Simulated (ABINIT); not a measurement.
# A GW chain in ABINIT: BaS (Fm-3m)

Wanted: ground state, empty states, screening and self-energy for BaS (Fm-3m).

Calculated with ABINIT 10.8.3; PBE and many-body steps on it, plane waves.

### 1. Starting point

The structure is cubic, space group Fm-3m (No. 225). The conventional cell has a = 6.388 Å, b = 6.388 Å, c = 6.388 Å, α = 90.00°, β = 90.00°, γ = 90.00°. Nearest to Ba lie 6 S at 3.19 Å. Nearest to S lie 6 Ba at 3.19 Å. Farther neighbours and most contacts between anions are not listed.

Structure file:

```cif
data_structure
_symmetry_space_group_name_H-M 'P 1'
_symmetry_Int_Tables_number 1
_cell_length_a 4.5166
_cell_length_b 4.5166
_cell_length_c 4.5166
_cell_angle_alpha 60.000
_cell_angle_beta 60.000
_cell_angle_gamma 60.000
_cell_volume 65.15
loop_
_atom_site_label
_atom_site_type_symbol
_atom_site_fract_x
_atom_site_fract_y
_atom_site_fract_z
_atom_site_occupancy
Ba1 Ba 0.00000 0.00000 0.00000 1
S2 S 0.50000 0.50000 0.50000 1
```

The cell and positions come from the Crystallography Open Database and are kept as given unless a step says otherwise.

### 2. Ground state

This step: ABINIT 10.8.3; DFT, PBE with spin-orbit coupling, plane waves, norm-conserving pseudopotentials.

The ground-state density comes first.

Input file run.abi:

```
acell 3*1.0 Angstrom
rprim 
  0.000000000000 3.193750000000 3.193750000000
  3.193750000000 0.000000000000 3.193750000000
  3.193750000000 3.193750000000 0.000000000000
ntypat 2
znucl 56 16
natom 2
typat 1 2
xred 
  0.000000000000 0.000000000000 0.000000000000
  0.500000000000 0.500000000000 0.500000000000
pp_dirpath "pseudos"
pseudos "Ba.upf, S.upf"
ecut 20
nspinor 2
ngkpt 4 4 4
nshiftk 1
shiftk 0 0 0
kptopt 1
chksymbreak 0
nband 26
occopt 1
tolvrs 1e-10
nstep 60
prtwf 0
optforces 0
optstress 0
indata_prefix "in"
outdata_prefix "out"
tmpdata_prefix "tmp"
```

On the command line:

```sh
$ OMP_NUM_THREADS=1 mpirun -n 4 abinit run.abi > log
```

Numbers of over 12 decimals in the logs are rounded to 6 here.

The program printed:

```text
.Version 10.8.3 of ABINIT. v10.8.2 released Aug 2026.

 Symmetries : space group Fm -3 m (#225); Bravais cF (face-center cubic)
================================================================================
 Values of the parameters that define the memory need of the present run
     intxc =       0    ionmov =       0      iscf =       7    lmnmax =      18
     lnmax =      18     mgfft =      36  mpssoang =       5    mqgrid =    3001
     natom =       2  nloc_mem =       1    nspden =       1   nspinor =       2
    nsppol =       1      nsym =      48    n1xccc =    2501    ntypat =       2
    occopt =       1   xclevel =       2
-    mband =          26        mffmem =           1         mkmem =           2
       mpw =        1893          nfft =       46656          nkpt =           8
================================================================================
  Rough estimation (10% accuracy) of disk space for files :
================================================================================

--------------------------------------------------------------------------------
------------- Echo of variables that govern the present computation ------------
--------------------------------------------------------------------------------
 -outvars: echo values of preprocessed input variables --------
            acell      1.8897261259E+00  1.8897261259E+00  1.8897261259E+00 Bohr

      chksymbreak           0
             ecut      2.00000000E+01 Hartree
-          fftalg         312

              ixc     -101130
              kpt      0.00000000E+00  0.00000000E+00  0.00000000E+00
                       2.50000000E-01  0.00000000E+00  0.00000000E+00
                       5.00000000E-01  0.00000000E+00  0.00000000E+00
                       2.50000000E-01  2.50000000E-01  0.00000000E+00
                       5.00000000E-01  2.50000000E-01  0.00000000E+00
                      -2.50000000E-01  2.50000000E-01  0.00000000E+00
                       5.00000000E-01  5.00000000E-01  0.00000000E+00
                      -2.50000000E-01  5.00000000E-01  2.50000000E-01
         kptrlatt        4    0    0      0    4    0      0    0    4
          kptrlen      3.41408849E+01
P           mkmem           2
            natom           2
            nband          26
            ngfft          36      36      36
             nkpt           8
          nspinor           2
            nstep          60
             nsym          48
           ntypat           2
              occ      1.000000  1.000000  1.000000  1.000000  1.000000  1.000000
                       1.000000  1.000000  1.000000  1.000000  1.000000  1.000000
                       1.000000  1.000000  1.000000  1.000000  0.000000  0.000000
                       0.000000  0.000000  0.000000  0.000000  0.000000  0.000000
                       0.000000  0.000000
        optforces           0
        optstress           0
            prtwf           0
            rprim      0.0000000000E+00  3.1937500000E+00  3.1937500000E+00
                       3.1937500000E+00  0.0000000000E+00  3.1937500000E+00
                       3.1937500000E+00  3.1937500000E+00  0.0000000000E+00
          spgroup         225

           tolvrs      1.00000000E-10

             xred      0.0000000000E+00  0.0000000000E+00  0.0000000000E+00
                       5.0000000000E-01  5.0000000000E-01  5.0000000000E-01
            znucl       56.00000   16.00000

================================================================================

 chkinp: Checking input parameters for consistency.

================================================================================
== DATASET  1 ==================================================================
-   mpi_nproc: 4, omp_nthreads: 1 (-1 if OMP is not activated)

--- !DatasetInfo
iteration_state: {dtset: 1, }
dimensions: {natom: 2, nkpt: 8, mband: 26, nsppol: 1, nspinor: 2, nspden: 1, mpw: 1893, }
cutoff_energies: {ecut:  20.0, pawecutdg:  -1.0, }
electrons: {nelect:   1.60000000E+01, charge:   0.00000000E+00, occopt:   1.00000000E+00, tsmear:   1.00000000E-02, }

 Real(R)+Recip(G) space primitive vectors, cartesian coordinates (Bohr,Bohr^-1):
 R(1)=  0.0000000  6.0353128  6.0353128  G(1)= -0.0828457  0.0828457  0.0828457
 R(2)=  6.0353128  0.0000000  6.0353128  G(2)=  0.0828457 -0.0828457  0.0828457
 R(3)=  6.0353128  6.0353128  0.0000000  G(3)=  0.0828457  0.0828457 -0.0828457
 Unit cell volume ucvol=  4.3967255E+02 bohr^3
 Angles (23,13,12)=  6.00000000E+01  6.00000000E+01  6.00000000E+01 degrees

 getcut: wavevector=  0.0000  0.0000  0.0000  ngfft=  36  36  36
         ecut(hartree)=     20.000   => boxcut(ratio)=   2.09511

--- Pseudopotential description ------------------------------------------------
- Ba Generated using ONCVPSP code by D. R. Hamann
- 56.00000  10.00000  180419                  znucl, zion, pspdat
12 -101130 2 -1 1958                          pspcod,pspxc,lmax,lloc,mmax
     nproj     2     4     4     0
     spin-orbit psp
        nprojso     4     4     0
  pspatm : epsatm=   26.75230557
         --- l  ekb(1:nproj) -->
             0    0.672617    6.665807
             1    4.978102    0.415169    0.012799    0.000491
             2    2.533363    0.416634    0.001442    0.000020
  spin-orbit 1   -0.421689    0.288442    0.063418   -0.006729
  spin-orbit 2    0.049983   -0.043624    0.011004   -0.000570
 pspatm: atomic psp has been read  and splines computed

- S Generated using ONCVPSP code by D. R. Hamann
- 16.00000   6.00000  180416                  znucl, zion, pspdat
12 -101130 2 -1 1146                          pspcod,pspxc,lmax,lloc,mmax
     nproj     2     3     2     0
     spin-orbit psp
        nprojso     3     3     0
  pspatm : epsatm=    9.02154350
         --- l  ekb(1:nproj) -->
             0    0.574336    6.763597
             1    3.228904    0.888476    0.000329
             2   -3.547470   -0.986489
  spin-orbit 1    0.096764   -0.027776    0.009511
  spin-orbit 2    0.001615    0.000361   -0.000189
 pspatm: atomic psp has been read  and splines computed

   5.72381585E+02                                ecore*ucvol(ha*bohr**3)
--------------------------------------------------------------------------------

_setup2: Arith. and geom. avg. npw (full set) are    1879.078    1879.063

================================================================================

--- !BeginCycle
iteration_state: {dtset: 1, }
solver: {iscf: 7, nstep: 60, nline: 4, wfoptalg: 0, }
tolerances: {tolvrs: 1.00E-10, }

     iter   Etot(hartree)      deltaE(h)  residm     vres2
 ETOT  1  -39.257793234557    -3.926E+01 2.345E-02 1.167E+02
 ETOT  2  -39.289866810571    -3.207E-02 6.790E-03 2.017E+01
 ETOT  3  -39.295417748086    -5.551E-03 3.492E-04 1.354E-01
 ETOT  4  -39.295438209119    -2.046E-05 1.129E-04 4.065E-03
 ETOT  5  -39.295438754065    -5.449E-07 2.946E-04 5.077E-04
 ETOT  6  -39.295438791489    -3.742E-08 1.192E-04 6.153E-06
 ETOT  7  -39.295438791819    -3.300E-10 2.742E-04 9.857E-08
 ETOT  8  -39.295438791827    -8.264E-12 9.424E-05 2.368E-09
 ETOT  9  -39.295438791827    -1.918E-13 1.916E-04 8.944E-12

 At SCF step    9       vres2   =  8.94E-12 < tolvrs=  1.00E-10 =>converged.

--- !ResultsGS
iteration_state: {dtset: 1, }
comment   : Summary of ground state results
lattice_vectors:
- [  0.0000000,   6.0353128,   6.0353128, ]
- [  6.0353128,   0.0000000,   6.0353128, ]
- [  6.0353128,   6.0353128,   0.0000000, ]
lattice_lengths: [   8.53522,    8.53522,    8.53522, ]
lattice_angles: [ 60.000,  60.000,  60.000, ] # degrees, (23, 13, 12)
lattice_volume:   4.3967255E+02
convergence: {deltae: -1.918E-13, res2:  8.944E-12, residm:  1.916E-04, diffor:  0.000E+00, }
etotal    :  -3.92954388E+01
entropy   :   0.00000000E+00
fermie    :   1.37231938E-01
cartesian_stress_tensor: null
pressure_GPa: null
xred      :
- [  0.0000E+00,   0.0000E+00,   0.0000E+00, Ba]
- [  5.0000E-01,   5.0000E-01,   5.0000E-01,  S]
cartesian_forces: null
force_length_stats: {min: null, max: null, mean: null, }

 Integrated electronic density in atomic spheres:
 ------------------------------------------------
 Atom  Sphere_radius  Integrated_density
    1        2.00000          5.25479628
    2        2.00000          3.90761601
================================================================================

 ----iterations are completed or convergence reached----

 Mean square residual over all n,k,spin=   19.848E-07; max=  19.158E-05
 reduced coordinates (array xred) for    2 atoms
       0.000000000000      0.000000000000      0.000000000000
       0.500000000000      0.500000000000      0.500000000000
 rms dE/dt=  0.0000E+00; max dE/dt=  0.0000E+00; dE/dt below (all hartree)
    1       0.000000000000      0.000000000000      0.000000000000
    2       0.000000000000      0.000000000000      0.000000000000

 cartesian coordinates (angstrom) at end:
    1      0.000000     0.000000     0.000000
    2      3.193750     3.193750     3.193750
 length scales=  1.889726125908  1.889726125908  1.889726125908 bohr
              =  1.000000000000  1.000000000000  1.000000000000 angstroms
 prteigrs : about to open file out_EIG
 Fermi (or HOMO) energy (hartree) =   0.13723   Average Vxc (hartree)=  -0.32348
 Eigenvalues (hartree) for nkpt=   8  k points:
 kpt#   1, nband= 26, wtk=  0.01563, kpt=  0.0000  0.0000  0.0000 (reduced coord)
  -0.82059   -0.82059   -0.32453   -0.32453   -0.24891   -0.24891   -0.24891   -0.24891
  -0.24414   -0.24414    0.13205    0.13205    0.13723    0.13723    0.13723    0.13723
   0.26878    0.26878    0.27804    0.27804    0.27804    0.27804    0.28050    0.28050
   0.31310    0.31310
 prteigrs : prtvol=0 or 1, do not print more k-points.

--- !EnergyTerms
iteration_state     : {dtset: 1, }
comment             : Components of total free energy in Hartree
kinetic             :  1.04193456673583E+01
hartree             :  4.60122959737796E+00
xc                  : -9.91311513131203E+00
Ewald energy        : -3.12456541786108E+01
psp_core            :  1.30183607770304E+00
local_psp           : -1.94027040994016E+01
non_local_psp       :  4.94362327505776E+00
total_energy        : -3.92954387918274E+01
total_energy_eV     : -1.06928336266972E+03
band_energy         : -3.15729147696831E+00

== END DATASET(S) ==============================================================
================================================================================

 -outvars: echo values of variables after computation  --------
           etotal     -3.9295438792E+01
            nband          26
             nkpt           8
          spgroup         225
 [... the other variables as echoed above ...]

 Calculation completed.
```

Run time: 9.7 s. Hardware: 4 MPI ranks of Arm Neoverse V2, shared host; peak memory 0.29 GiB; 38 s of CPU time.

Numbers from this step:

```yaml
total_energy: -1069.2834 eV
gap: 2.095 eV
k_of_the_valence_top: 0, 0, 0
k_of_the_conduction_bottom: 0.5, 0.5, 0
least_direct_gap: 2.184 eV
```

The gap is indirect, with the least direct gap 0.09 eV higher.

(Part 1 of 3 ends here.)

[Paths, hosts, dates, memory and timing lines, banners, echoed tables and standing remarks are left out of the program output.]

[Logs are printed without paths, hosts, clocks, repeated set-up lines and the standing remarks that a program may print on its own settings, such as how far it seeks lower states.]

[Runs of the session that timed out or met a known fault of the program may be left out.]

[Hosts, paths, dates, database ids (printed as entryN), source tags and the programs' standing remarks are cut or masked in the printed files.]

[G0W0 gaps are taken among the corrected bands and points alone; a level outside them can change the order at an edge.]

[Where the unnamed code stands beside ABINIT at settings called matched, ABINIT's density can come from a denser mesh and the files from another edition; pairs whose starting gaps differed by over 0.03 eV were left out, so agreement reads better than it is.]
